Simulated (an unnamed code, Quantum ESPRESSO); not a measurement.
## KF: heat capacity C_V against temperature, fitted and tested on a withheld row

System: KF, 1 K and 1 F in the cell, space group Pm-3m. Cell as run: a = 3.081, b = 3.081, c = 3.081 Å, angles 90.0, 90.0, 90.0°, 2 atoms.

Method: DFT LDA, scalar-relativistic, plane waves, JTH PAW pseudopotentials (Quantum ESPRESSO 7.5). Settings shared by all rows: cutoff 50 Ry, 8×8×8 k-mesh, fixed occupations, 4×4×4 q-mesh, acoustic sum rule “simple”, DOS mesh 15×15×15. QE JTH and the unnamed code, PAW differ by 3.6 cm⁻¹ in the root mean square and by 5.5 cm⁻¹ at most, 1.7 % of the highest mode compared (acoustic modes at Γ left out; ph.x's values are those before the sum rule); the two use different potentials, and the cell was not relaxed for the second set. These are harmonic frequencies at zero temperature: anharmonic shifts and linewidths and thermal expansion are left out. The structure comes from a database and need not be the phase that is stable at ambient conditions.

Harmonic thermodynamic functions per atom, summed over the density of states scaled to three modes an atom; melting is ignored.

Results; the value marked ? is withheld:

| temperature (K) | heat capacity C_V (J/mol-atom/K) |
| --- | --- |
| 0 | 0.00 |
| 50 | 5.45 |
| 100 | 14.81 |
| 200 | 21.54 |
| 300 | 23.33 |
| 400 | ? |
| 500 | 24.34 |
| 600 | 24.52 |
| 700 | 24.63 |
| 800 | 24.71 |
| 900 | 24.76 |
| 1000 | 24.79 |

Choose a law, fit it, and give the withheld heat capacity C_V (temperature = 400 K).

**Law.** At high temperature the harmonic heat capacity approaches 3R as C_V = 3R (1 − Θ²/20T² + b/T⁴), a parabola in 1/T², with Θ the second-moment Debye temperature. Only rows above 0.85 × 3R are used. In symbols, C_V = c0 + c1 w + c2 w², w = 10⁴/T², with heat capacity C_V in J/mol-atom/K.

**Fit.** Least squares on 8 rows gives c0 = 24.9429, c1 = -15.2764 and c2 = 6.6649.

| temperature (K) | w | computed | fit | computed − fit |
| --- | --- | --- | --- | --- |
| 200 | 0.25 | 21.54 | 21.540 | 0.000 |
| 300 | 0.11111 | 23.33 | 23.328 | 0.002 |
| 500 | 0.04 | 24.34 | 24.343 | -0.003 |
| 600 | 0.027778 | 24.52 | 24.524 | -0.004 |
| 700 | 0.020408 | 24.63 | 24.634 | -0.004 |
| 800 | 0.015625 | 24.71 | 24.706 | 0.004 |
| 900 | 0.012346 | 24.76 | 24.755 | 0.005 |
| 1000 | 0.01 | 24.79 | 24.791 | -0.001 |

The intercept, 24.94, stands against 3R = 24.94 J/(mol K). From the linear term, Θ = √(−20 × 10⁴ c1 / c0) = 350 K.

**Prediction.** At temperature = 400 K, w = 0.0625, so the law predicts 24.014 J/mol-atom/K. The computed value is 24.02 J/mol-atom/K, within one unit of its last digit of the prediction. The row lies between fitted rows, so this is an interpolation. The miss is of the size of the rounding of the printed values.

Measured cost of this study's runs, whether or not they are used above (LDA, KF, 2 atoms, k-mesh 8×8×8, cutoff 50 Ry), on shared hosts:

| program | run | q-mesh | hardware | wall time |
| --- | --- | --- | --- | --- |
| Quantum ESPRESSO's pw.x | SCF | – | 2 MPI ranks of Arm Neoverse V2 | 5.6 s |
| Quantum ESPRESSO's ph.x | phonons by linear response | 4×4×4 | 2 MPI ranks of Arm Neoverse V2 | 25 min |
| Quantum ESPRESSO's matdyn.x | phonon density of states | 4×4×4 | 1 thread of Arm Neoverse V2 | 2.7 s |

Each time is that of one step. Some steps read the files of earlier runs, which need not all be listed here.

[Hosts, paths, dates, database ids (printed as entryN), source tags and the programs' standing remarks are cut or masked in the printed files.]
